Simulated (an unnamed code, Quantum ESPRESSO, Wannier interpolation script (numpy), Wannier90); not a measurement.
# Spin Hall response of TiRh, part 3 of 3

Aim: the intrinsic spin Hall conductivity of TiRh and its change with filling.

Quantum ESPRESSO and Wannier90; PBE, plane waves, spinors with spin–orbit coupling; Wannier interpolation.

So far. Step 2 (SCF on spinors): The run, held to time reversal, converged; its Fermi energy lies at 18.54 eV on this program's zero. Step 6 (Another try): Every frozen state needs a function of its own, and at some k-point this window holds more states than there are functions. The top of the frozen window has to come down.

## (9) Sums over the zone

Level of this step: Wannier interpolation of PBE plane-wave DFT on spinors with spin-orbit coupling, PseudoDojo norm-conserving fully relativistic potentials; rigid bands, intrinsic parts (Wannier interpolation script (numpy)).

The spin Berry curvature peaks sharply where spin–orbit coupling splits states near the Fermi energy, so the sum is repeated on finer meshes, and a temperature smooths the occupation step.

A script takes Wannier90's subspace and gauge as they are, with no iterations of its own, and reads the exact spin matrices. Pairs of states closer than 0.02 eV are damped in the spin and orbital sums (the key broadening serves the optics alone). Meshes are rounded to multiples of the Wannier mesh, and the results are averaged over the point group, which imposes its zeros and equalities. 

Input file berry.in:

```
seed = w
model = wannier90
reduce_mesh = true
fermi_energy = 18.54093
temperature = 300
threads = 2
electrons = 13
meshes = 25 25 25  55 55 55  80 80 80
outer_window = 10.81 61.88
frozen_window = 10.81 21.54
broadening = 0.1
```

The run is started by

```bash
python berry.py berry.in
```

The log of the run:

```text
Wannier interpolation of Berry-phase quantities

 bands 74, functions 36, k-points 125 (5 5 5), neighbours 6
 states in the outer window: 68 to 72; frozen: 20 to 22
 subspace: Omega_I = 27.1909 A^2 [...]; least singular value of the projections 1.31e-01; [...]; share on the trial orbitals 0.9920
 total spread 46.9137 A^2
   n      centre (A)                     spread (A^2)
   1    1.5576    1.5576    1.5576     2.0297
   2    1.5576    1.5576    1.5576     2.0297
   3    1.5576    1.5576    1.5576     1.9944
   4    1.5576    1.5576    1.5576     1.9944
   5    1.5576    1.5576    1.5576     1.9944
   6    1.5576    1.5576    1.5576     1.9944
[...]
sums are averaged over 96 operations of the point group (48 with time reversal)
 Fermi level of the model for 13 electrons at 300 K: 18.5306 eV (-10 meV from the typed one)
 model ready after 7 s

 anomalous Hall conductivity at the Fermi level (S/cm)
   mesh            T = 0: yz          zx          xy    |  T: yz          zx          xy       seconds   points summed
   25   25   25          0.0         0.0         0.0  |         0.0         0.0         0.0      19.8     15625
   55   55   55          0.0         0.0         0.0  |         0.0         0.0         0.0       8.9      7000
   80   80   80          0.0         0.0         0.0  |         0.0         0.0         0.0      25.8     20625
 mesh 25 25 25: spin Hall z:xy x:yz y:zx     388.3     388.3     388.3; orbital    2030.3    2030.3    2030.3; Nernst   0.000   0.000   0.000
 mesh 55 55 55: spin Hall z:xy x:yz y:zx     378.0     378.0     378.0; orbital    2056.6    2056.6    2056.6; Nernst   0.000   0.000   0.000
 mesh 80 80 80: spin Hall z:xy x:yz y:zx     381.0     381.0     381.0; orbital    2058.2    2058.2    2058.2; Nernst   0.000   0.000   0.000
 largest part removed by the averaging on the shifted mesh 25 25 25 (noise of model and mesh): ahc 0, shc 29, ohc 211

 at the Fermi level, T = 300 K: states below 13.000, density of states 2.782 /eV a cell
[...]
plasma energies xx yy zz (eV):    5.880    5.880    5.880
[...]
spin Hall conductivity ((hbar/e) S/cm); rows current, columns field
   x         0.0        0.0        0.0
             0.0        0.0      381.0
             0.0     -381.0        0.0
   y         0.0        0.0     -381.0
             0.0        0.0        0.0
           381.0        0.0        0.0
   z         0.0      381.0        0.0
          -381.0        0.0        0.0
             0.0        0.0        0.0
 orbital (atom-centred) Hall conductivity ((hbar/e) S/cm); rows current, columns field
   x         0.0        0.0        0.0
             0.0        0.0     2058.2
             0.0    -2058.2        0.0
   y         0.0        0.0    -2058.2
             0.0        0.0        0.0
          2058.2        0.0        0.0
   z         0.0     2058.2        0.0
         -2058.2        0.0        0.0
             0.0        0.0        0.0
[...]
done after 62 s
```

The job ended after 62 s (2 threads of Arm Neoverse V2, shared host; peak memory 0.59 GiB; 2 min of CPU time).

The model follows the run's bands within 1.5 eV of the Fermi energy to 16 meV r.m.s. and 52 meV at worst, inside the 50 and 400 meV that were set as limits.

On the meshes from coarse to fine the spin Hall component z:xy at 300 K reads 388, 378 and 381 (hbar/e) S/cm. The last step changes it by under 1 %, so at the Fermi energy the sum has settled for this model.

T = 300 K, mesh [80, 80, 80]. The spin Hall conductivity, z:xy = x:yz = y:zx by shift of the Fermi energy, zero at the neutral filling:

```
shift of the Fermi energy (eV)  spin Hall conductivity, z:xy = x:yz = y:zx ((hbar/e) S/cm)
                         -1.50                                                        40.1
                         -1.40                                                        37.4
                         -1.35                                                        35.8
                         -1.25                                                        34.7
                         -1.20                                                        35.8
                         -1.10                                                        41.2
                         -1.00                                                        54.3
                         -0.95                                                        67.5
                         -0.85                                                          96
                         -0.75                                                        35.5
                         -0.70                                                        13.5
                         -0.60                                                       -10.4
                         -0.55                                                       -14.5
                         -0.45                                                        -2.8
                         -0.35                                                        83.3
                         -0.30                                                         227
                         -0.20                                                         428
                         -0.10                                                         467
                         -0.05                                                         434
                          0.00                                                         381
                          0.05                                                         336
                          0.10                                                         307
                          0.20                                                         304
                          0.30                                                         349
                          0.35                                                         295
                          0.45                                                         134
                          0.55                                                        71.8
                          0.60                                                         134
                          0.70                                                         278
                          0.75                                                         284
                          0.85                                                         251
                          0.95                                                         284
                          1.00                                                         230
                          1.10                                                       -14.1
                          1.20                                                       -63.2
                          1.25                                                       -42.5
                          1.35                                                       -57.6
                          1.40                                                         -78
                          1.50                                                         -67
```

Lorentzian half width 0.1 eV; sound only where both levels lie in the frozen window. Table of interband conductivity, Re xx = Re yy = Re zz by photon energy:

```csv
photon energy (eV),"interband conductivity, Re xx = Re yy = Re zz (S/cm)"
0.0000,2633
0.2500,4058
0.5000,3196
0.7500,2148
1.0000,1823
1.2500,1961
1.5000,2474
1.7500,3034
2.0000,3798
2.2500,4927
2.5000,5979
2.7500,7690
3.0000,10144
3.2500,11052
3.5000,12534
3.7500,13115
4.0000,11468
4.2500,9733
4.5000,8637
4.7500,8054
5.0000,6986
5.2500,5648
5.5000,4941
5.7500,4540
6.0000,4158
```

## (10) Spin Hall conductivity by postw90

postw90 gives one component by its own formula, as a check of size and sign.

Input file w.win:

```
(the same file with)
berry = true
berry_task = shc
shc_method = qiao
berry_kmesh = 15 15 15
shc_alpha = 1
shc_beta = 2
shc_gamma = 3
kubo_adpt_smr = false
kubo_smr_fixed_en_width = 0.1
fermi_energy_min = 17.5409
fermi_energy_max = 19.5409
fermi_energy_step = 0.1
```

The run is started by

```bash
OMP_NUM_THREADS=1 mpirun -n 2 postw90.x w > shc.out
```

The log of the run:

```text
[excerpt: banners, tables of k-points and intermediate centres left out]
                                    SYSTEM
                                    ------
                              Lattice Vectors (Ang)
                    a_1     3.115202   0.000000   0.000000
                    a_2     0.000000   3.115202   0.000000
                    a_3     0.000000   0.000000   3.115202
                   Unit Cell Volume:      30.23143  (Ang^3)
                        Reciprocal-Space Vectors (Ang^-1)
                    b_1     2.016943   0.000000   0.000000
                    b_2     0.000000   2.016943   0.000000
                    b_3     0.000000   0.000000   2.016943
 *----------------------------------------------------------------------------*
 |   Site       Fractional Coordinate          Cartesian Coordinate (Ang)     |
 +----------------------------------------------------------------------------+
 | ti   1   0.50000   0.50000   0.50000   |    1.55760   1.55760   1.55760    |
 | rh   1   0.00000   0.00000   0.00000   |    0.00000   0.00000   0.00000    |
 *----------------------------------------------------------------------------*
 *-------------------------------- POSTW90 -----------------------------------*
 |  Number of Wannier Functions               :                36             |
 |  Number of electrons per state             :                 1             |
 |  Scissor shift applied to conduction bands :             0.000             |
 |  Number of valence bands                   :       not defined             |
 |  Fermi energy     :      21 steps from   17.541 to   19.541 eV             |
 |  Output verbosity (1=low, 5=high)          :                 1             |
 |  Timing Level (1=low, 5=high)              :                 1             |
[... cut ...]
 +----------------------------------------------------------------------------+
 | Completeness relation is fully satisfied [Eq. (B1), PRB 56, 12847 (1997)]  |
 +----------------------------------------------------------------------------+
 |                  b_k Vectors (Ang^-1) and Weights (Ang^2)                  |
 |                  ----------------------------------------                  |
 |            No.         b_k(x)      b_k(y)      b_k(z)        w_b           |
 |            ---        --------------------------------     --------        |
 +----------------------------------------------------------------------------+
 |                           b_k Directions (Ang^-1)                          |
 |                           -----------------------                          |
 |            No.           x           y           z                         |
 |            ---        --------------------------------                     |
 +----------------------------------------------------------------------------+
 Reading restart information from file w.chk :
 written on   at 21:22:44 ... done
 Reading overlaps from w.mmn in get_AA_R
 Reading spin matrices from w.spn in get_SS_R : Created
 Reading spin matrices from w.spn in get_SHC_R : Created
 Reading overlaps from w.mmn in get_SHC_R
 Properties calculated in module  b e r r y
   * Spin Hall Conductivity
     Qiao's SHC (Phys.Rev.B 98.214402)
     Fermi energy scan
 Calculation started
   k-points       wall      diff
 Interpolation grid: 15 15 15
 Using fixed smearing
       fixed smearing width    0.100 eV
 Output data files related to Spin Hall conductivity:
   * w-shc-fermiscan.dat
 All done: postw90 exiting
```

Hardware: 2 MPI ranks.

T = 0 K, mesh [15, 15, 15]. Spin Hall conductivity, z:xy against shift of the Fermi energy, zero at the Fermi energy typed for the model:

```csv
shift of the Fermi energy (eV),"spin Hall conductivity, z:xy ((hbar/e) S/cm)"
-1.000,88.4
-0.900,79.3
-0.800,76.3
-0.700,31.2
-0.600,28.4
-0.500,18.7
-0.400,30.1
-0.300,-12.2
-0.200,222
-0.100,532
0.000,246
0.100,43.7
0.200,305
0.300,313
0.400,-78.9
0.500,-152
0.600,34.7
0.700,66.5
0.800,332
0.900,70.1
1.000,80.1
```

The scan is centred on the Fermi energy typed for the model. At zero temperature and on this coarse mesh it is a rough check: at zero shift it gives 246, and the dense sum at 300 K gave 381 for this component. The two also damp close pairs of states differently (0.1 and 0.02 eV), which matters where spin–orbit splittings are that small.

## (11) A check by hand

The volume an atom is 15.12 Å³, and its cube root, d = 2.47 Å, serves as a length scale. One conductance quantum over that length gives (e²/h)/d = 3.874×10⁻⁵ S / 2.47×10⁻⁸ cm = 1568 S/cm. The computed 381 (ħ/e) × S/cm is 0.24 of that. For a sample with a resistivity of 50 μΩ cm (σ = 2×10⁴ S/cm, a value assumed for the example) the spin Hall angle, θ = (2e/ħ) σ_s/σ, would be 2 × 381/20000 = 3.8 %; authors who leave out the factor 2 quote half of that.

## (12) Summary of results

- spin Hall conductivity z:xy (spin:current,field) at 300 K: 381 (hbar/e) S/cm
- Wannier functions: 36, miss along the path 16 meV r.m.s. near the Fermi energy

**Reading.** The spin Hall conductivity z:xy is 381 (hbar/e) S/cm. Within ±1.0 eV this spin Hall component is largest in size, about 467, with the Fermi energy shifted by -0.10 eV; away from zero shift the mesh wasn't checked. Along the transition series the intrinsic spin Hall conductivity tends to be negative up to about seven s and d electrons an atom and positive beyond, following the sign of L·S. This crystal has 6.5, near the change of sign. Only the intrinsic part is computed; wherever there are carriers, scattering adds side-jump and skew parts of either sign. The cell comes from a database of computed structures and need not be a phase that has been made.

[Logs and program files are shortened in this print: banners, set-up blocks, solver, clock and traceback lines can be left out without a mark of their own.]

[Logs are printed without paths, hosts, clocks, repeated set-up lines and the standing remarks that a program may print on its own settings, such as how far it seeks lower states.]

[Hosts, paths, dates, database ids (printed as entryN), source tags and the programs' standing remarks are cut or masked in the printed files.]

[Where a cell is said to come from a database of computed structures, the database is the Materials Project.]

[Lattice constants of own cells that a recipe calls measured were typed without a cited source.]

[This study's Quantum ESPRESSO runs used version 7.5.]
